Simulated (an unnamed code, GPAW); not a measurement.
## VSeS (model structure) sheet: optical absorption

Wanted: the polarisability per area and the absorbance of a VSeS (model structure) sheet. The structure is a model built here, which may or may not match a known phase. The cell is first relaxed with the unnamed code.

Calculated with GPAW 26.7.0; DFT, revPBE, plane-wave PAW (GPAW data sets), scalar-relativistic, RPA, optical limit.

## 1. Set-up

The cell holds 3 atoms: 1 Se, 1 V and 1 S. Its edges and angles: a = 3.240 Å, b = 3.240 Å, c = 29.723 Å, α = 90.0°, β = 90.0°, γ = 120.0°. The Se of the upper face replaced by S in a single layer of VSe2. Vacuum lies along c. The height across the vacuum is the one that the program set for its solve, not the one typed.

## 2. Relaxation

Spectra hang on bond lengths, so the cell is first brought to its minimum.

This step: DFT, revPBE, plane-wave PAW, default files, scalar-relativistic, relaxation (unnamed code).

File input.yaml:

```yaml
crystal:
  lattice:
    - [3.2397519065, -2.9e-09, 0.0]
    - [-1.6198759508, 2.8057074545, 0.0]
    - [0.0, 0.0, 19.067]
  atoms:
    - { symbol: Se, position: [0.6666666667, 0.3333333333, 0.42233584] }
    - { symbol: V, position: [0.3333333333, 0.6666666667, 0.5], spin: 2.0 }
    - { symbol: S, position: [0.0, 0.0, 0.57766416] }
  periodic: [true, true, false]
magnetization:
  spin_polarized: true
kpoints:
  mp_grid: { grid: [8, 8, 1] }
scf:
  occupations: { method: fermi_dirac, width: 0.05 }
hamiltonian:
  xc: revpbe
output:
  forces: true
  stress: true
  write_density: true
  write_potential: true
  elf: true
  volumetric_format: npy
relax:
  f_tol: 0.02
  max_steps: 50
  cell: {}
```

Command:

```sh
dft run input.yaml --threads 1 --pin off --max-ram 4096MiB --backend cpu --events-out ev --progress --plain --runs-dir out
```

Numbers of over 12 decimals in the logs are rounded to 6 here.

The program printed:

```text
Warning: crystal.periodic: the lattice vector that does not repeat stood 0.000° off the slab's normal, 19.067 Å along it as the deck builds it. The run solves the slab on a vector along the normal, 29.723 Å long, with every atom where it was (on the deck's vector they left 16.11 Å outside them, and the widest stretch free of ions among them is 1.48 Å). A fractional position that the run reports is one of the run's ce [...]
crystal.periodic: the lattice vector that does not repeat stood 0.000° off the slab's normal, 19.067 Å along it as the deck builds it. The run solves the slab on a vector along the normal, 29.723 Å long, with every atom where it was (on the deck's vector they left 16.11 Å outside them, and the widest stretch free of ions among them is 1.48 Å). A fractional position that the run reports is one of the run's cell, which [...]
Engine: dft, aarch64-unknown-linux-gnu
Pseudopotentials: kind: paw
Pseudopotential: Se, paw, valence charge 16, recommended cutoff 420 eV (normal), Se.paw
Pseudopotential: V, paw, valence charge 13, recommended cutoff 420 eV (normal), V.paw
Pseudopotential: S, paw, valence charge 6, recommended cutoff 420 eV (normal), S.paw
Functional definition: revPBE
  parameter kappa = 1.245
  parameter beta = 0.066725
  exchange = pbe_x(kappa = kappa, mu = beta*pi^2/3)
  correlation = pbe_c(beta = beta)
Crystal: 3 atoms, lattice volume = 270.179 Å³
Basis set: ecut = 420 eV, 5391 PW (Γ), exchange–correlation on 48×48×400 points (8 copies of the dense FFT grid, shifted against one another)
Bands: 23, of which v1, the nominal top of the filled ones, is band 18 counted from 1 (17 counted from 0)
Symmetry: 6 space group operations
Space group: P3m1 (ITA 156), of the structure as read, at distance tolerance 6.5e-5 Å
Magnetic group: BNS 156.49 (UNI 1279), of the structure as read, at distance tolerance 6.5e-5 Å
k-points: 10 of 64 (time reversal used)
Non-local potential: Se, projectors of the file, l = 0: 2, l = 1: 2, l = 2: 3, l = 3: 1
Non-local potential: V, projectors of the file, l = 0: 3, l = 1: 2, l = 2: 3, l = 3: 1
Non-local potential: S, projectors of the file, l = 0: 2, l = 1: 2, l = 2: 2
PAW form: soft (Blöchl's): semilocal exchange-correlation on the pseudo side does not see the compensation charge
PAW frozen core: Se, regenerated for the run's functional, and the local potential with it (the file was generated under x = pbe(κ = 0.804, μ = 0.219515), c = pbe(β = 0.066725))
PAW frozen core: V, regenerated for the run's functional, and the local potential with it (the file was generated under x = pbe(κ = 0.804, μ = 0.219515), c = pbe(β = 0.066725))
PAW frozen core: S, regenerated for the run's functional, and the local potential with it (the file was generated under x = pbe(κ = 0.804, μ = 0.219515), c = pbe(β = 0.066725))
PAW one-centre angular grid: Se, 590 points (default); XC on 64 Gauss nodes
PAW one-centre angular grid: V, 590 points (default); XC on 64 Gauss nodes
PAW one-centre angular grid: S, 110 points (default); XC on 64 Gauss nodes
Initial density: superposition of atomic densities (neutral atoms: chi_scale 0, normalization atom)
Starting moments: Σ|m| = 2 μB on 1 of 3 sites
Initial wavefunctions: pseudopotential atomic-orbital guess
Functional: x = revpbe(κ = 1.245, μ = 0.219515), c = pbe(β = 0.066725)
SCF iter   1: F=—  HF=-9296.004067 eV  |F-HF|=—  |Δ(HF+E_count)|=         —  Δρ=2.16e-2 (↑2.16e-2 ↓1.12e-2)  dr2=2.29e0  dr2_m=3.48e-1  M=1.053 μB ∫|m|=1.620 μB  β_m=0.30  ethr=3.10e-3  ⟨swp⟩=16.2  Hψ=3885  notcnv=0
Mixer restart at iter 1: flushing history
preconditioner: auto → LDOS  [metal: Δε(μ)=0.114 eV  Ē_g=8.847 eV  σ=0.050 eV  W_gap=0.43  n_scr=18 (ndim 8)  ℏωp=9.3 eV  f_vac=0.766  D(μ)=0.58/eV (n_scr^D=4)]
spin=Collinear: LDOS preconditioning applied to the charge; magnetization (m = ρ↑ − ρ↓) channel mixes plain (no charge-response kernel on spin).
SCF iter   2: F=—  HF=-9295.460190 eV  |F-HF|=—  |Δ(HF+E_count)|=   5.44e-1  Δρ=1.35e-2 (↑1.35e-2 ↓7.51e-3)  dr2=5.68e-1  dr2_m=1.74e-1  M=1.012 μB ∫|m|=1.616 μB  β_m=0.43  ethr=3.10e-3  ⟨swp⟩=3.0  Hψ=881  notcnv=0  defer=9
preconditioner: auto → Resta (q_TF=auto, 1.941 Å⁻¹)  ε∞=2.2  [insulator: Δε(μ)=0.160 eV  Ē_g=8.481 eV  σ=0.050 eV  W_gap=0.54  n_scr=18 (ndim 8)  ℏωp=9.3 eV  f_vac=0.769  D(μ)=0.71/eV (n_scr^D=6)  ε∞_Penn≈2.2  vacuum switching on, ρ_ref=5.2e-3 e/Å³]
spin=Collinear: Resta preconditioning applied to the charge; magnetization (m = ρ↑ − ρ↓) channel mixes plain (no charge-response kernel on spin).
SCF iter   3: F=—  HF=-9295.420376 eV  |F-HF|=—  |Δ(HF+E_count)|=   3.98e-2  Δρ=7.33e-3 (↑2.91e-3 ↓7.33e-3)  dr2=1.92e-1  dr2_m=3.69e-2  M=0.942 μB ∫|m|=1.548 μB  β_m=0.45  ethr=1.62e-3  ⟨swp⟩=3.0  Hψ=995  notcnv=0  defer=9
SCF iter   4: F=—  HF=-9295.657363 eV  |F-HF|=—  |Δ(HF+E_count)|=         —  Δρ=1.06e-2 (↑9.88e-3 ↓1.06e-2)  dr2=2.12e-2  dr2_m=2.53e-1  M=0.655 μB ∫|m|=0.979 μB  β_m=0.45  ethr=5.48e-4  ⟨swp⟩=3.6  Hψ=1019  notcnv=0  defer=9
SCF iter   5: F=—  HF=-9295.684985 eV  |F-HF|=—  |Δ(HF+E_count)|=   2.76e-2  Δρ=6.67e-3 (↑6.67e-3 ↓5.38e-3)  dr2=1.22e-2  dr2_m=8.84e-2  M=0.640 μB ∫|m|=0.913 μB  β_m=0.69  ethr=6.07e-5  ⟨swp⟩=3.6  Hψ=1026  notcnv=0  defer=7
SCF iter   6: F=—  HF=-9295.670869 eV  |F-HF|=—  |Δ(HF+E_count)|=   1.41e-2  Δρ=9.29e-4 (↑9.29e-4 ↓8.68e-4)  dr2=5.61e-2  dr2_m=6.61e-4  M=0.626 μB ∫|m|=0.826 μB  β_m=0.59  ethr=3.49e-5  ⟨swp⟩=3.7  Hψ=1075  notcnv=0  defer=6
SCF iter   7: F=—  HF=-9295.669023 eV  |F-HF|=—  |Δ(HF+E_count)|=   1.85e-3  Δρ=5.82e-4 (↑5.82e-4 ↓4.80e-4)  dr2=2.29e-3  dr2_m=3.64e-4  M=0.625 μB ∫|m|=0.816 μB  β_m=0.73  ethr=3.49e-5  ⟨swp⟩=3.2  Hψ=805  notcnv=0  defer=3
SCF iter   8: F=—  HF=-9295.672882 eV  |F-HF|=—  |Δ(HF+E_count)|=   3.86e-3  Δρ=2.94e-4 (↑2.94e-4 ↓1.71e-4)  dr2=1.32e-4  dr2_m=1.23e-4  M=0.623 μB ∫|m|=0.800 μB  β_m=0.81  ethr=6.56e-6  ⟨swp⟩=3.4  Hψ=899  notcnv=0  defer=1
SCF iter   9: F=—  HF=-9295.672956 eV  |F-HF|=—  |Δ(HF+E_count)|=   7.32e-5  Δρ=4.25e-5 (↑2.61e-5 ↓4.25e-5)  dr2=1.00e-5  dr2_m=1.09e-6  M=0.621 μB ∫|m|=0.791 μB  β_m=0.78  ethr=3.77e-7  ⟨swp⟩=3.1  Hψ=987  notcnv=0  defer=1
SCF iter  10: F=—  HF=-9295.672956 eV  |F-HF|=—  |Δ(HF+E_count)|=   3.80e-7  Δρ=1.64e-5 (↑1.10e-5 ↓1.64e-5)  dr2=2.13e-6  dr2_m=1.32e-7  M=0.621 μB ∫|m|=0.790 μB  β_m=0.80  ethr=2.86e-8  ⟨swp⟩=3.0  Hψ=933  notcnv=0  defer=1
SCF iter  11: F=—  HF=-9295.672956 eV  |F-HF|=—  |Δ(HF+E_count)|=   5.36e-7  Δρ=6.28e-6 (↑4.01e-6 ↓6.28e-6)  dr2=3.52e-7  dr2_m=1.48e-8  M=0.621 μB ∫|m|=0.789 μB  β_m=0.84  ethr=6.08e-9  ⟨swp⟩=3.0  Hψ=937  notcnv=0  defer=1
[...]
Initial wavefunctions: pseudopotential atomic-orbital guess (no wavefunctions were taken with the density)
iter 1 solved again at ethr=4.75e-7 eV; its pass at ethr=3.10e-3 eV (dr2=1.66e-4 eV) is discarded
SCF iter   1: F=—  HF=-9295.876293 eV  |F-HF|=—  |Δ(HF+E_count)|=         —  Δρ=1.18e-4 (↑1.18e-4 ↓1.17e-4)  dr2=7.59e-6  dr2_m=3.42e-8  M=0.742 μB ∫|m|=1.022 μB  β_m=0.65  ethr=4.75e-7  ⟨swp⟩=4.9  Hψ=4941  notcnv=0
preconditioner: auto → LDOS  [metal: Δε(μ)=0.070 eV  Ē_g=7.700 eV  σ=0.050 eV  W_gap=0.31  n_scr=14 (ndim 8)  ℏωp=9.1 eV  f_vac=0.771  D(μ)=1.06/eV (n_scr^D=6)]
spin=Collinear: LDOS preconditioning applied to the charge; magnetization (m = ρ↑ − ρ↓) channel mixes plain (no charge-response kernel on spin).
SCF iter   2: F=—  HF=-9295.883345 eV  |F-HF|=—  |Δ(HF+E_count)|=   7.05e-3  Δρ=4.14e-5 (↑4.14e-5 ↓4.11e-5)  dr2=4.28e-6  dr2_m=4.58e-9  M=0.742 μB ∫|m|=1.022 μB  β_m=0.44  ethr=2.17e-8  ⟨swp⟩=4.5  Hψ=1114  notcnv=0
SCF iter   3: F=—  HF=-9295.883842 eV  |F-HF|=—  |Δ(HF+E_count)|=   4.97e-4  Δρ=3.41e-5 (↑3.41e-5 ↓3.39e-5)  dr2=7.27e-7  dr2_m=2.99e-9  M=0.742 μB ∫|m|=1.022 μB  β_m=0.70  ethr=1.22e-8  ⟨swp⟩=2.2  Hψ=593  notcnv=0
SCF iter   4: F=—  HF=-9295.885110 eV  |F-HF|=—  |Δ(HF+E_count)|=   1.27e-3  Δρ=7.31e-6 (↑7.31e-6 ↓7.24e-6)  dr2=1.16e-7  dr2_m=4.66e-10  M=0.742 μB ∫|m|=1.022 μB  β_m=0.76  ethr=2.08e-9  ⟨swp⟩=3.9  Hψ=907  notcnv=0
SCF iter   5: F=—  HF=-9295.885235 eV  |F-HF|=—  |Δ(HF+E_count)|=   1.24e-4  Δρ=9.74e-7 (↑9.74e-7 ↓8.86e-7)  dr2=2.89e-8  dr2_m=1.67e-10  M=0.742 μB ∫|m|=1.022 μB  β_m=0.72  ethr=3.33e-10  ⟨swp⟩=3.9  Hψ=1023  notcnv=0
SCF iter   6: F=—  HF=-9295.885238 eV  |F-HF|=—  |Δ(HF+E_count)|=   3.11e-6  Δρ=3.32e-7 (↑3.32e-7 ↓2.40e-7)  dr2=3.46e-9  dr2_m=6.69e-11  M=0.742 μB ∫|m|=1.022 μB  β_m=0.67  ethr=8.26e-11  ⟨swp⟩=2.5  Hψ=649  notcnv=0
SCF iter   7: F=—  HF=-9295.885238 eV  |F-HF|=—  |Δ(HF+E_count)|=   3.18e-7  Δρ=1.14e-7 (↑1.06e-7 ↓1.14e-7)  dr2=1.74e-10  dr2_m=1.58e-11  M=0.742 μB ∫|m|=1.022 μB  β_m=0.73  ethr=9.89e-12  ⟨swp⟩=3.1  Hψ=754  notcnv=0
SCF iter   8: F=—  HF=-9295.885155 eV  |F-HF|=—  |Δ(HF+E_count)|=   8.30e-5  Δρ=2.88e-7 (↑2.81e-7 ↓2.88e-7)  dr2=8.93e-9  dr2_m=1.55e-11  M=0.742 μB ∫|m|=1.022 μB  β_m=0.73  ethr=1.00e-12  ⟨swp⟩=6.2  Hψ=1487  notcnv=0
SCF iter   9: F=—  HF=-9295.885155 eV  |F-HF|=—  |Δ(HF+E_count)|=   1.54e-9  Δρ=2.66e-7 (↑2.60e-7 ↓2.66e-7)  dr2=7.48e-9  dr2_m=1.35e-11  M=0.742 μB ∫|m|=1.022 μB  β_m=0.73  ethr=1.00e-12  ⟨swp⟩=2.1  Hψ=565  notcnv=0
SCF iter  10: F=—  HF=-9295.885155 eV  |F-HF|=—  |Δ(HF+E_count)|=   2.55e-9  Δρ=1.72e-7 (↑1.59e-7 ↓1.72e-7)  dr2=2.20e-9  dr2_m=4.44e-12  M=0.742 μB ∫|m|=1.022 μB  β_m=0.67  ethr=1.00e-12  ⟨swp⟩=3.0  Hψ=751  notcnv=0
SCF iter  11: F=—  HF=-9295.885155 eV  |F-HF|=—  |Δ(HF+E_count)|=   1.60e-7  Δρ=1.88e-7 (↑1.85e-7 ↓1.88e-7)  dr2=1.66e-9  dr2_m=1.44e-12  M=0.742 μB ∫|m|=1.022 μB  β_m=0.74  ethr=1.00e-12  ⟨swp⟩=3.9  Hψ=864  notcnv=0
SCF iter  12: F=—  HF=-9295.885155 eV  |F-HF|=—  |Δ(HF+E_count)|=   1.36e-7  Δρ=8.09e-8 (↑8.09e-8 ↓7.93e-8)  dr2=6.05e-10  dr2_m=4.85e-13  M=0.742 μB ∫|m|=1.022 μB  β_m=0.69  ethr=1.00e-12  ⟨swp⟩=2.8  Hψ=630  notcnv=0
SCF iter  13: F=—  HF=-9295.885155 eV  |F-HF|=—  |Δ(HF+E_count)|=   1.93e-8  Δρ=1.11e-8 (↑1.11e-8 ↓1.03e-8)  dr2=8.72e-12  dr2_m=1.77e-14  M=0.742 μB ∫|m|=1.022 μB  β_m=0.64  ethr=1.00e-12  ⟨swp⟩=2.8  Hψ=693  notcnv=0
SCF iter  14: F=-9295.885155 eV  HF=-9295.885155 eV  |F-HF|=1.71e-9  |Δ(HF+E_count)|=   4.01e-9  Δρ=7.06e-9 (↑7.06e-9 ↓6.73e-9)  dr2=1.93e-12  dr2_m=2.89e-15  M=0.742 μB ∫|m|=1.022 μB  ethr=1.00e-12  ⟨swp⟩=8.1  Hψ=2611  notcnv=0
SCF 6 converged in 14 iterations: F = -9295.885155 eV  dr2 = 1.93e-12
relax step   6: F+E_penalty+E_count = -9295.88515500 eV  Δ(F+E_penalty+E_count) = -4.618e-4 eV  max|allowed force component| = 5.219e-3 eV/Å  Δτ_max = 0.0000 Å  P = +0.017 N/m  Ω = 281.777 Å³  fix = [c, alpha, beta]  reactions: c +0.000 N/m  stress off target by 1.69e-2 N/m on what of the cell is left free  SCF on the basis re-selected at this cell (its energy is not comparable with the rows above)  (14 SCF iters)
basis re-selected at this cell: Δ(F+E_penalty+E_count) = -4.618e-4 eV, ΔP = +0.001 N/m vs the last step (what re-selecting the basis moved, of the pressure what is left beyond the Pulay correction that the steps carried, after the strain that the cell walked since its last selection, with what the two solves' SCF thresholds leave and, on support functions, any second-order correction that the steps lacked; it is no m [...]
WARN: The output density's exchange-correlation potential varies sharply where the density is thin. Do not read a vacuum level from v_tot or v_xc, or from such a field of the output density. On a cell that repeats whose density bears no net charge and no dipole along the vacuum's axis use v_es (v_loc + v_h of the components); under efield.dipole_correction with no amplitude use v_es + v_field, which holds any externa [...]
SCF converged after 14 iterations
Magnetization: 0.7424 μB (17.8712 up, 17.1288 down)
Absolute magnetization: 1.0183 μB (∫|ρ↑−ρ↓|, with the PAW one-centre terms)
Spin contamination: 0.0348 ħ² per cell (⟨S²⟩ above its minimum at these occupations)
Per-site moments (μB) at R_I (Å): [(-0.066617, 1.039056), (0.703452, 0.974221), (-0.023097, 0.974221)]
Free energy (F): -9295.885155 eV
Harris-Foulkes:  -9295.885155 eV  (|F-HF|=1.71e-9)
Internal energy: -9295.876499 eV  (E = F + TS)
E sigma→0 (E₀):  -9295.880827 eV
Entropy (-TS):   -0.008656 eV (-2.885 meV/atom)
Fermi energy:    -5.111688 eV
--- Per-component energies (eV) ---
  E_band       = -1108.565480
  E_kinetic    = 559.403014
  E_local      = -73879.501601  (includes V_loc(G=0)·N_el)
  E_nonlocal   = -615.708565
  E_hartree    = 36579.111262
  E_xc         = -331.780023
  E_vxc        = -350.237277  (∫ρ·V_xc dr)
  E_paw        = -3632.990155  (= ΣΔE_a)
  E_vpaw       = 19.256697  (= ΣTr[D̂ρ^β])
  E_aug_tail   = -0.000303  (compensation charges beyond the density's cutoff)
  E_ewald      = 32025.852150
  E_core_change = -0.262277  (= ΣΔE_core)
  E_smearing   = -0.008656  (= −TS)
  E_closure    = -0.000000  (closes the sum)
  Σ components = -9295.885155   (vs F -9295.885155, Δ=0.00e0)
--- Forces (eV/Å), atoms counted from 1 ---
  atom   1  Se     0.00000000    -0.00000000     0.00321739
  atom   2  V     -0.00000000    -0.00000000    -0.00521901
  atom   3  S      0.00000000    -0.00000000     0.00200088
  max |Σ_I F_I| component: 7.52e-7 eV/Å
--- 2D stress c σ (N/m, compression-positive) ---
        0.016923      -0.000000      -0.000000
       -0.000000       0.016923      -0.000000
       -0.000000      -0.000000       0.000000
  P = ½ c Tr σ = 0.0169 N/m
--- Band table (eV; the first three rows and the last of 20) ---
  k-point 0 ↑: bands = [... 14 lower, -7.2466, -5.6949, -5.6949, -5.2358, -4.5290, -4.5290, -2.0162, -2.0162, ... 1 higher]
  k-point 1 ↑: bands = [... 14 lower, -6.8629, -6.4594, -6.0295, -5.4709, -4.5060, -4.3408, -2.7496, -2.1886, ... 1 higher]
  k-point 2 ↑: bands = [... 14 lower, -7.8659, -6.7764, -6.3872, -5.7616, -4.4994, -4.3593, -3.0467, -2.3437, ... 1 higher]
  k-point 9 ↓: bands = [... 14 lower, -8.3778, -7.9027, -7.7620, -4.2859, -3.8455, -3.7863, -2.7559, -2.1317, ... 1 higher]
  the weakly bound empty levels are not read free of the cell's end (no_gap_told)
--- Relaxed structure (5 steps of the walk, 5 accepted, 1 SCFs on fresh bases) ---
  F+E_penalty+E_count = -9295.88515500 eV   max|allowed force component| = 5.219e-3 eV/Å   (the final SCF, on the basis selected at the relaxed cell)
  cell:  # Å, volume = 281.7773 Å³
    - [3.308562, -2.9253482613814468e-9, 0]
    - [-1.654281, 2.865299, 0]
    - [0, 0, 29.723290]
  atoms:
    - { symbol: Se, position: [0.666667, 0.333333, 0.268338] }
    - { symbol: V, position: [0.333333, 0.666667, 0.323580] }
    - { symbol: S, position: [-1.73031471426581e-19, 0, 0.370307] }
```

The job ended after 96 s (1 thread of Arm Neoverse V1, shared host; peak memory 0.54 GiB).

With the open boundary the program solves in a cell lengthened to 29.7 Å along the normal; volumes below are of that cell.

Relaxation path:

```
step  energy less that of the first step (eV)  largest force component (eV/Å)  volume (Å³)
   1                                   0.0000                          2.4067       270.18
   2                                  -0.1965                          0.4728       274.32
   3                                  -0.2109                          0.1046       280.73
   4                                  -0.2117                          0.0250       281.29
   5                                  -0.2117                          0.0052       281.78
  6*                                  -0.2122                          0.0052       281.78
```

Relaxation steps marked * repeat the geometry before them on a plane-wave basis chosen anew for their cell, so energy and pressure can jump there.

The run keeps the 6 symmetry operations that it works with, so distortions that break them were not tested.

```
cell as run  before  after  change
      a (Å)   3.240  3.309  +2.1 %
      b (Å)   3.240  3.309  +2.1 %
```

The atoms that moved most (Å, along periodic axes as changes of fractional coordinates times the final cell, across vacuum about the mean position):

```
atom     dx     dy      dz  length
  V2  0.000  0.000   0.084   0.084
 Se1  0.000  0.000  -0.077   0.077
  S3  0.000  0.000  -0.008   0.008
```

The relaxed structure:

```xyz
3
Lattice="3.3086 0.0000 0.0000 -1.6543 2.8653 0.0000 0.0000 0.0000 29.7233" Properties=species:S:1:pos:R:3
Se    1.6543    0.9551    7.9759
V     0.0000    1.9102    9.6179
S     0.0000    0.0000   11.0067
```

The relaxation ends with a largest force component of 0.0052 eV/Å.

(Part 1 of 2 ends here.)

[Machine, clock and banner lines and Python warnings are left out of the logs.]

[Logs are printed without paths, hosts, clocks, repeated set-up lines and the standing remarks that a program may print on its own settings, such as how far it seeks lower states.]

[Hosts, paths, dates, database ids (printed as entryN), source tags and the programs' standing remarks are cut or masked in the printed files.]
